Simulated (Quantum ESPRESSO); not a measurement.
# NaF (Fm-3m): a volume series of phonon spectra, part 5 of 8

Aim: how the vibrations of NaF shift with volume, and the expansion that follows.

Measurements to reproduce:
- volume expansion coefficient 95.1 1e-6/K and heat capacity C_P per formula unit 46.9 J/mol/K near room temperature (given in “High-Throughput Prediction of Finite-Temperature Properties using the Quasi-Harmonic Approximation”, 2016, arXiv:1603.06924)
- volume expansion coefficient 102.6 1e-6/K near room temperature (given in “Descriptors for thermal expansion in solids”, 2017, arXiv:1701.03966)

Quantum ESPRESSO 7.5; DFT LDA, scalar-relativistic, plane waves, GBRV ultrasoft pseudopotentials.

So far. Step 4 (Self-consistent run): On a basis chosen for the relaxed cell the pressure is -0.004 GPa, small enough for phonons. Step 5 (Born charges and dielectric tensor): The Born charges sum to zero within 0.0034 e; the rest is removed before use. Acoustic frequencies in this log differ from zero by the error of the sum rule, which ph.x does not impose.

## (6) A displaced supercell, k-mesh 4×4×4

One atom (for the harmonic constants) or a pair of atoms (for the cubic ones) is moved by a few hundredths of an ångström; the forces on all atoms give a column of force constants. The threshold is tight because the forces are small.

System of this step: NaF. The structure is orthorhombic, space group Imm2 (No. 44). The conventional cell has a = 6.396 Å, b = 9.046 Å, c = 6.396 Å, α = 90.00°, β = 90.00°, γ = 90.00°. Nearest to Na lie 6 F at 2.25 to 2.28 Å. Nearest to Na lie 6 F at 2.26 Å. Nearest to F lie 6 Na at 2.26 Å. Farther neighbours and most contacts between anions are not listed.

disp-00001.in reads:

```
&CONTROL
  calculation = 'scf'
  prefix      = 'x'
  outdir      = './tmp'
  pseudo_dir  = './pseudo'
  tprnfor     = .true.
  disk_io     = 'none'
/
&SYSTEM
  ibrav       = 0
  nat         = 16
  ntyp        = 2
  ecutwfc     = 45.0
  ecutrho     = 270.0
  occupations = 'fixed'
  nbnd        = 66
/
&ELECTRONS
  conv_thr         = 1.0d-11
  mixing_beta      = 0.7
  electron_maxstep = 100
/
ATOMIC_SPECIES
 Na     22.9898  Na.upf
 F      18.9984  F.upf
CELL_PARAMETERS angstrom
     0.000000000    4.522995094    4.522995094
     4.522995094    0.000000000    4.522995094
     4.522995094    4.522995094    0.000000000
ATOMIC_POSITIONS crystal
 Na     0.003126719   0.000000000   0.000000000
 Na     0.500000000   0.000000000   0.000000000
 Na     0.000000000   0.500000000   0.000000000
 Na     0.500000000   0.500000000   0.000000000
 Na     0.000000000   0.000000000   0.500000000
 Na     0.500000000   0.000000000   0.500000000
 Na     0.000000000   0.500000000   0.500000000
 Na     0.500000000   0.500000000   0.500000000
 F      0.250000000   0.250000000   0.250000000
 F      0.750000000   0.250000000   0.250000000
 F      0.250000000   0.750000000   0.250000000
 F      0.750000000   0.750000000   0.250000000
 F      0.250000000   0.250000000   0.750000000
 F      0.750000000   0.250000000   0.750000000
 F      0.250000000   0.750000000   0.750000000
 F      0.750000000   0.750000000   0.750000000
K_POINTS automatic
 4 4 4 0 0 0
```

The run is started by

```bash
OMP_NUM_THREADS=1 mpirun -n 4 pw.x -nk 4 -in disp-00001.in > disp-00001.out
```

Output:

```text
[banner, memory and clock lines left out]
Program PWSCF v.7.5

     Message from routine setup:
     using ibrav=0 with symmetry is DISCOURAGED, use correct ibrav instead

     G-vector sticks info

     bravais-lattice index     =            0
     lattice parameter (alat)  =      12.0876  a.u.
     unit-cell volume          =    1248.8347 (a.u.)^3
     number of atoms/cell      =           16
     number of atomic types    =            2
     number of electrons       =       128.00
     number of Kohn-Sham states=           66
     kinetic-energy cutoff     =      45.0000  Ry
     charge density cutoff     =     270.0000  Ry
     scf convergence threshold =      1.0E-11
     mixing beta               =       0.7000
     number of iterations used =            8  plain     mixing
     Exchange-correlation=  SLA  PZ   NOGX NOGC
                           (   1   1   0   0   0   0   0)

     celldm(1)=  12.087597  celldm(2)=   0.000000  celldm(3)=   0.000000
     celldm(4)=   0.000000  celldm(5)=   0.000000  celldm(6)=   0.000000

     crystal axes: (cart. coord. in units of alat)
               a(1) = (   0.000000   0.707107   0.707107 )
               a(2) = (   0.707107   0.000000   0.707107 )
               a(3) = (   0.707107   0.707107   0.000000 )

     reciprocal axes: (cart. coord. in units 2 pi/alat)
               b(1) = ( -0.707107  0.707107  0.707107 )
               b(2) = (  0.707107 -0.707107  0.707107 )
               b(3) = (  0.707107  0.707107 -0.707107 )

     PseudoPot. # 1 for Na read from file:
     ./pseudo/Na.upf
     Pseudo is Ultrasoft, Zval =  9.0
     Using radial grid of  819 points,  5 beta functions with:
                l(1) =   0
                l(2) =   0
                l(3) =   1
                l(4) =   1
                l(5) =   2
     Q(r) pseudized with  8 coefficients,  rinner =    1.250   1.250   1.250
                                                       1.250   1.250

     PseudoPot. # 2 for F  read from file:
     ./pseudo/F.upf
     Pseudo is Ultrasoft, Zval =  7.0
     Using radial grid of  799 points,  4 beta functions with:
                l(1) =   0
                l(2) =   0
                l(3) =   1
                l(4) =   1
     Q(r) pseudized with  8 coefficients,  rinner =    0.950   0.950   0.950

     atomic species   valence    mass     pseudopotential
     Na                9.00    22.98980     Na( 1.00)
     F                 7.00    18.99840     F ( 1.00)

      4 Sym. Ops. (no inversion) found

   Cartesian axes

     site n.     atom                  positions (alat units)
         1        Na     tau(   1) = (   0.0000000   0.0022109   0.0022109  )
         2        Na     tau(   2) = (   0.0000000   0.3535534   0.3535534  )
         3        Na     tau(   3) = (   0.3535534   0.0000000   0.3535534  )
         4        Na     tau(   4) = (   0.3535534   0.3535534   0.7071068  )
         5        Na     tau(   5) = (   0.3535534   0.3535534   0.0000000  )
         6        Na     tau(   6) = (   0.3535534   0.7071068   0.3535534  )
         7        Na     tau(   7) = (   0.7071068   0.3535534   0.3535534  )
         8        Na     tau(   8) = (   0.7071068   0.7071068   0.7071068  )
         9        F      tau(   9) = (   0.3535534   0.3535534   0.3535534  )
        10        F      tau(  10) = (   0.3535534   0.7071068   0.7071068  )
        11        F      tau(  11) = (   0.7071068   0.3535534   0.7071068  )
        12        F      tau(  12) = (   0.7071068   0.7071068   1.0606602  )
        13        F      tau(  13) = (   0.7071068   0.7071068   0.3535534  )
        14        F      tau(  14) = (   0.7071068   1.0606602   0.7071068  )
        15        F      tau(  15) = (   1.0606602   0.7071068   0.7071068  )
        16        F      tau(  16) = (   1.0606602   1.0606602   1.0606602  )

     number of k points=    18
                       cart. coord. in units 2pi/alat
        k(    1) = (   0.0000000   0.0000000   0.0000000), wk =   0.0312500
        k(    2) = (   0.1767767   0.1767767  -0.1767767), wk =   0.1250000
        k(    3) = (  -0.3535534  -0.3535534   0.3535534), wk =   0.0625000
        k(    4) = (   0.3535534   0.0000000   0.0000000), wk =   0.0625000
        k(    5) = (  -0.1767767  -0.5303301   0.5303301), wk =   0.1250000
        k(    6) = (   0.0000000  -0.3535534   0.3535534), wk =   0.0625000
        k(    7) = (  -0.7071068   0.0000000   0.0000000), wk =   0.0312500
        k(    8) = (  -0.7071068   0.3535534   0.0000000), wk =   0.1250000
        k(    9) = (   0.1767767   0.1767767   0.1767767), wk =   0.1250000
        k(   10) = (  -0.3535534  -0.3535534  -0.3535534), wk =   0.0625000
        k(   11) = (   0.0000000   0.3535534   0.0000000), wk =   0.1250000
        k(   12) = (  -0.5303301  -0.1767767  -0.5303301), wk =   0.2500000
        k(   13) = (   0.5303301   0.1767767  -0.5303301), wk =   0.2500000
        k(   14) = (   0.1767767   0.5303301   0.5303301), wk =   0.1250000
        k(   15) = (  -0.3535534   0.0000000  -0.3535534), wk =   0.2500000
        k(   16) = (   0.0000000   0.3535534   0.3535534), wk =   0.0625000
        k(   17) = (   0.0000000  -0.7071068   0.0000000), wk =   0.0625000
        k(   18) = (   0.3535534  -0.7071068  -0.0000000), wk =   0.0625000

     Dense  grid:    93585 G-vectors     FFT dimensions: (  64,  64,  64)

     Smooth grid:    51109 G-vectors     FFT dimensions: (  54,  54,  54)

     Initial potential from superposition of free atoms

     starting charge     127.9558, renormalised to     128.0000
     Starting wfcs are   72 randomized atomic wfcs

     per-process dynamical memory:   112.8 Mb

     Self-consistent Calculation

     iteration #  1     ecut=    45.00 Ry     beta= 0.70
     Davidson diagonalization with overlap
     ethr =  1.00E-02,  avg # of iterations =  2.1

     total energy              =   -1150.68504594 Ry
     estimated scf accuracy    <       1.62764908 Ry

     iteration #  2     ecut=    45.00 Ry     beta= 0.70
     Davidson diagonalization with overlap
     ethr =  1.27E-03,  avg # of iterations =  3.0

     total energy              =   -1151.09287505 Ry
     estimated scf accuracy    <       1.88250167 Ry

     iteration #  3     ecut=    45.00 Ry     beta= 0.70
     Davidson diagonalization with overlap
     ethr =  1.27E-03,  avg # of iterations =  2.0

     total energy              =   -1151.45031781 Ry
     estimated scf accuracy    <       0.00638574 Ry

     iteration #  4     ecut=    45.00 Ry     beta= 0.70
     Davidson diagonalization with overlap
     ethr =  4.99E-06,  avg # of iterations =  3.8

     total energy              =   -1151.45178549 Ry
     estimated scf accuracy    <       0.00252613 Ry

     iteration #  5     ecut=    45.00 Ry     beta= 0.70
     Davidson diagonalization with overlap
     ethr =  1.97E-06,  avg # of iterations =  2.0

     total energy              =   -1151.45186193 Ry
     estimated scf accuracy    <       0.00029569 Ry

     iteration #  6     ecut=    45.00 Ry     beta= 0.70
     Davidson diagonalization with overlap
     ethr =  2.31E-07,  avg # of iterations =  2.0

     total energy              =   -1151.45195908 Ry
     estimated scf accuracy    <       0.00001573 Ry

     iteration #  7     ecut=    45.00 Ry     beta= 0.70
     Davidson diagonalization with overlap
     ethr =  1.23E-08,  avg # of iterations =  2.0

     total energy              =   -1151.45195033 Ry
     estimated scf accuracy    <       0.00003032 Ry

     iteration #  8     ecut=    45.00 Ry     beta= 0.70
     Davidson diagonalization with overlap
     ethr =  1.23E-08,  avg # of iterations =  2.0

     total energy              =   -1151.45195206 Ry
     estimated scf accuracy    <       0.00000358 Ry

     iteration #  9     ecut=    45.00 Ry     beta= 0.70
     Davidson diagonalization with overlap
     ethr =  2.80E-09,  avg # of iterations =  2.0

     total energy              =   -1151.45195182 Ry
     estimated scf accuracy    <       0.00000102 Ry

     iteration # 10     ecut=    45.00 Ry     beta= 0.70
     Davidson diagonalization with overlap
     ethr =  7.93E-10,  avg # of iterations =  2.0

     total energy              =   -1151.45195199 Ry
     estimated scf accuracy    <       0.00000001 Ry

     iteration # 11     ecut=    45.00 Ry     beta= 0.70
     Davidson diagonalization with overlap
     ethr =  9.12E-12,  avg # of iterations =  3.0

     total energy              =   -1151.45195200 Ry
     estimated scf accuracy    <          7.9E-10 Ry

     iteration # 12     ecut=    45.00 Ry     beta= 0.70
     Davidson diagonalization with overlap
     ethr =  6.17E-13,  avg # of iterations =  2.0

     total energy              =   -1151.45195200 Ry
     estimated scf accuracy    <          4.6E-11 Ry

     iteration # 13     ecut=    45.00 Ry     beta= 0.70
     Davidson diagonalization with overlap
     ethr =  1.00E-13,  avg # of iterations =  2.0

     End of self-consistent calculation

          k = 0.0000 0.0000 0.0000 (  6375 PWs)   bands (ev):

   -45.2382 -45.2176 -45.2175 -45.2175 -45.2175 -45.2113 -45.2113 -45.2113
   -18.7509 -18.7508 -18.7504 -18.7503 -18.0060 -17.8784 -17.8782 -17.8782
   -17.7587 -17.7578 -17.7573 -17.7573 -17.7573 -17.7573 -17.7075 -17.7040
   -17.7007 -17.7007 -17.7007 -17.7007 -17.7006 -17.7006 -17.6910 -17.6898
   -17.6895 -17.6852 -17.6821 -17.6780 -16.7674 -16.7674 -16.7673 -16.7672
    -0.9312  -0.9310  -0.9309  -0.9309  -0.5521  -0.5519  -0.5517   0.4439
     0.4441   0.4445   0.4448   0.4452   0.4453   0.5920   0.5924   0.5924
     0.5924   0.5929   0.5930   0.5934   0.5936   0.9064   0.9065   0.9068
     7.2451  11.7309

          k = 0.1768 0.1768-0.1768 (  6345 PWs)   bands (ev):

   -45.2352 -45.2205 -45.2166 -45.2166 -45.2165 -45.2122 -45.2122 -45.2121
   -18.6886 -18.6737 -18.6732 -18.6729 -18.2368 -18.1344 -18.1342 -18.1341
   -17.8156 -17.8140 -17.8125 -17.7490 -17.7490 -17.7490 -17.7214 -17.7210
   -17.7205 -17.7090 -17.7090 -17.7090 -17.6984 -17.6984 -17.6874 -17.6874
   -17.4295 -17.3636 -17.3627 -17.3618 -16.8555 -16.8409 -16.8407 -16.8405
    -0.7947  -0.7946  -0.7945  -0.7128  -0.4901  -0.4898  -0.4896   0.3188
     0.3192   0.3201   0.4588   0.4590   0.4603   0.4656   0.4658   0.4667
     0.5633   0.5698   0.5701   0.5706   0.6375   0.6379   0.8592   0.8594
     7.8282  10.7696

          k =-0.3536-0.3536 0.3536 (  6394 PWs)   bands (ev):

[...]
9.2016   9.2016

          k = 0.3536 0.0000 0.0000 (  6374 PWs)   bands (ev):

[...]
8.0103  11.5758

          k =-0.1768-0.5303 0.5303 (  6359 PWs)   bands (ev):

[...]
9.1010  10.0879

          k = 0.0000-0.3536 0.3536 (  6375 PWs)   bands (ev):

[...]
8.6582  10.6161

          k =-0.7071 0.0000 0.0000 (  6386 PWs)   bands (ev):

[...]
9.7984   9.7985

          k =-0.7071 0.3536 0.0000 (  6352 PWs)   bands (ev):

[...]
10.2607  10.2612

          k = 0.1768 0.1768 0.1768 (  6345 PWs)   bands (ev):

[...]
7.8282  10.7696

          k =-0.3536-0.3536-0.3536 (  6394 PWs)   bands (ev):

[...]
9.1995   9.2038

          k = 0.0000 0.3536 0.0000 (  6374 PWs)   bands (ev):

[...]
8.0103  11.5772

          k =-0.5303-0.1768-0.5303 (  6359 PWs)   bands (ev):

[...]
9.1010  10.0880

          k = 0.5303 0.1768-0.5303 (  6359 PWs)   bands (ev):

[...]
9.1010  10.0879

          k = 0.1768 0.5303 0.5303 (  6359 PWs)   bands (ev):

[...]
9.1010  10.0880

          k =-0.3536 0.0000-0.3536 (  6375 PWs)   bands (ev):

[...]
8.6582  10.6165

          k = 0.0000 0.3536 0.3536 (  6375 PWs)   bands (ev):

[...]
8.6582  10.6161

          k = 0.0000-0.7071 0.0000 (  6386 PWs)   bands (ev):

[...]
9.7973   9.7995

          k = 0.3536-0.7071-0.0000 (  6352 PWs)   bands (ev):

   -45.2228 -45.2225 -45.2225 -45.2223 -45.2131 -45.2130 -45.2130 -45.2130
   -18.4949 -18.4940 -18.4807 -18.4802 -18.4341 -18.4339 -18.4205 -18.4204
   -17.8039 -17.8030 -17.8030 -17.8020 -17.7435 -17.7435 -17.7429 -17.7429
   -17.7355 -17.7348 -17.7348 -17.7341 -17.7042 -17.7041 -17.7039 -17.7039
   -17.0735 -17.0721 -17.0687 -17.0675 -17.0322 -17.0320 -17.0280 -17.0276
    -0.3511  -0.3510  -0.3397  -0.3394  -0.2937  -0.2933  -0.2928  -0.2924
    -0.0009  -0.0008   0.0005   0.0005   0.4414   0.4415   0.4439   0.4440
     0.5343   0.5344   0.5355   0.5356   0.6430   0.6433   0.6568   0.6571
    10.2588  10.2617

     highest occupied, lowest unoccupied level (ev):     0.9068    7.2451

!    total energy              =   -1151.45195200 Ry
     estimated scf accuracy    <          7.6E-12 Ry

     The total energy is the sum of the following terms:
     one-electron contribution =    -666.38626240 Ry
     hartree contribution      =     387.45273270 Ry
     xc contribution           =    -186.13593991 Ry
     ewald contribution        =    -686.38248239 Ry

     convergence has been achieved in  13 iterations

     Forces acting on atoms (cartesian axes, Ry/au):

     atom    1 type  1   force =     0.00000000   -0.00259234   -0.00259234
     atom    2 type  1   force =     0.00000000    0.00071732    0.00071732
     atom    3 type  1   force =     0.00047128   -0.00009570    0.00024588
     atom    4 type  1   force =    -0.00047128    0.00024588   -0.00009570
     atom    5 type  1   force =     0.00047128    0.00024588   -0.00009570
     atom    6 type  1   force =    -0.00047128   -0.00009570    0.00024588
     atom    7 type  1   force =    -0.00000000   -0.00022538   -0.00022538
     atom    8 type  1   force =     0.00000000    0.00017759    0.00017759
     atom    9 type  2   force =    -0.00000250   -0.00007049   -0.00007049
     atom   10 type  2   force =    -0.00000418    0.00013616    0.00013616
     atom   11 type  2   force =     0.00000000    0.00064927    0.00013394
     atom   12 type  2   force =     0.00000000    0.00013781    0.00057010
     atom   13 type  2   force =    -0.00000000    0.00013394    0.00064927
     atom   14 type  2   force =     0.00000000    0.00057010    0.00013781
     atom   15 type  2   force =     0.00000418    0.00013616    0.00013616
     atom   16 type  2   force =     0.00000250   -0.00007049   -0.00007049

     Total force =     0.004179     Total SCF correction =     0.000000
     Message from routine punch:
     Nothing written, as per user request (disk_io='none')
```

Run time: 27 s. Hardware: 4 MPI ranks of AMD EPYC 9R45, shared host; 1.8 min of CPU time.

Numbers from this step:

```
gap on the k-mesh : 6.338 eV
```

Force by atom:

```
atom  x (eV/Å)  y (eV/Å)  z (eV/Å)    size
 Na1    0.0000   -0.0667   -0.0667  0.0943
 Na2    0.0000    0.0184    0.0184  0.0261
 Na3    0.0121   -0.0025    0.0063  0.0139
 Na4   -0.0121    0.0063   -0.0025  0.0139
 Na5    0.0121    0.0063   -0.0025  0.0139
 Na6   -0.0121   -0.0025    0.0063  0.0139
 Na7    0.0000   -0.0058   -0.0058  0.0082
 Na8    0.0000    0.0046    0.0046  0.0065
  F9   -0.0001   -0.0018   -0.0018  0.0026
 F10   -0.0001    0.0035    0.0035  0.0050
 F11    0.0000    0.0167    0.0034  0.0170
 F12    0.0000    0.0035    0.0147  0.0151
 F13    0.0000    0.0034    0.0167  0.0170
 F14    0.0000    0.0147    0.0035  0.0151
 F15    0.0001    0.0035    0.0035  0.0050
 F16    0.0001   -0.0018   -0.0018  0.0026
```

At this level the gap is 6.34 eV on the k-mesh of the self-consistent run, which can miss the band edges.

## (7) A displaced supercell, k-mesh 4×4×4 (run 2)

One atom (for the harmonic constants) or a pair of atoms (for the cubic ones) is moved by a few hundredths of an ångström; the forces on all atoms give a column of force constants. The threshold is tight because the forces are small.

disp-00002.in, as its differences from disp-00001.in of step 6:

```diff
@@ -30,3 +30,3 @@
 ATOMIC_POSITIONS crystal
- Na     0.003126719   0.000000000   0.000000000
+ Na     0.000000000   0.000000000   0.000000000
  Na     0.500000000   0.000000000   0.000000000
@@ -38,3 +38,3 @@
  Na     0.500000000   0.500000000   0.500000000
- F      0.250000000   0.250000000   0.250000000
+ F      0.253126719   0.250000000   0.250000000
  F      0.750000000   0.250000000   0.250000000
```

The run is started by

```bash
OMP_NUM_THREADS=1 mpirun -n 4 pw.x -nk 4 -in disp-00002.in > disp-00002.out
```

Output:

```text
[banner, memory and clock lines left out]
Program PWSCF v.7.5

     Message from routine setup:
     using ibrav=0 with symmetry is DISCOURAGED, use correct ibrav instead

     G-vector sticks info

     bravais-lattice index     =            0
     lattice parameter (alat)  =      12.0876  a.u.
     unit-cell volume          =    1248.8347 (a.u.)^3
     number of atoms/cell      =           16
     number of atomic types    =            2
     number of electrons       =       128.00
[...]
atom    1 type  1   force =     0.00000273   -0.00007042   -0.00007042
     atom    2 type  1   force =     0.00000263    0.00013619    0.00013619
     atom    3 type  1   force =    -0.00000000    0.00056999    0.00013807
[...]
atom   15 type  2   force =    -0.00000000   -0.00011297   -0.00011297
     atom   16 type  2   force =     0.00000000    0.00009685    0.00009685

     Total force =     0.003918     Total SCF correction =     0.000000
     Message from routine punch:
     Nothing written, as per user request (disk_io='none')
[key lines of the parts left out:]
!    total energy              =   -1151.45195179 Ry
convergence has been achieved in  15 iterations
```

It took 31 s on 4 MPI ranks.

(Continued in part 6 of 8.)

[Logs are printed without paths, hosts, clocks, repeated set-up lines and the standing remarks that a program may print on its own settings, such as how far it seeks lower states.]

[Hosts, paths, dates, database ids (printed as entryN), source tags and the programs' standing remarks are cut or masked in the printed files.]

[A step with changed settings may run another functional than the one named; its input shows which.]

[Of the runs on displaced cells, only some may be shown.]
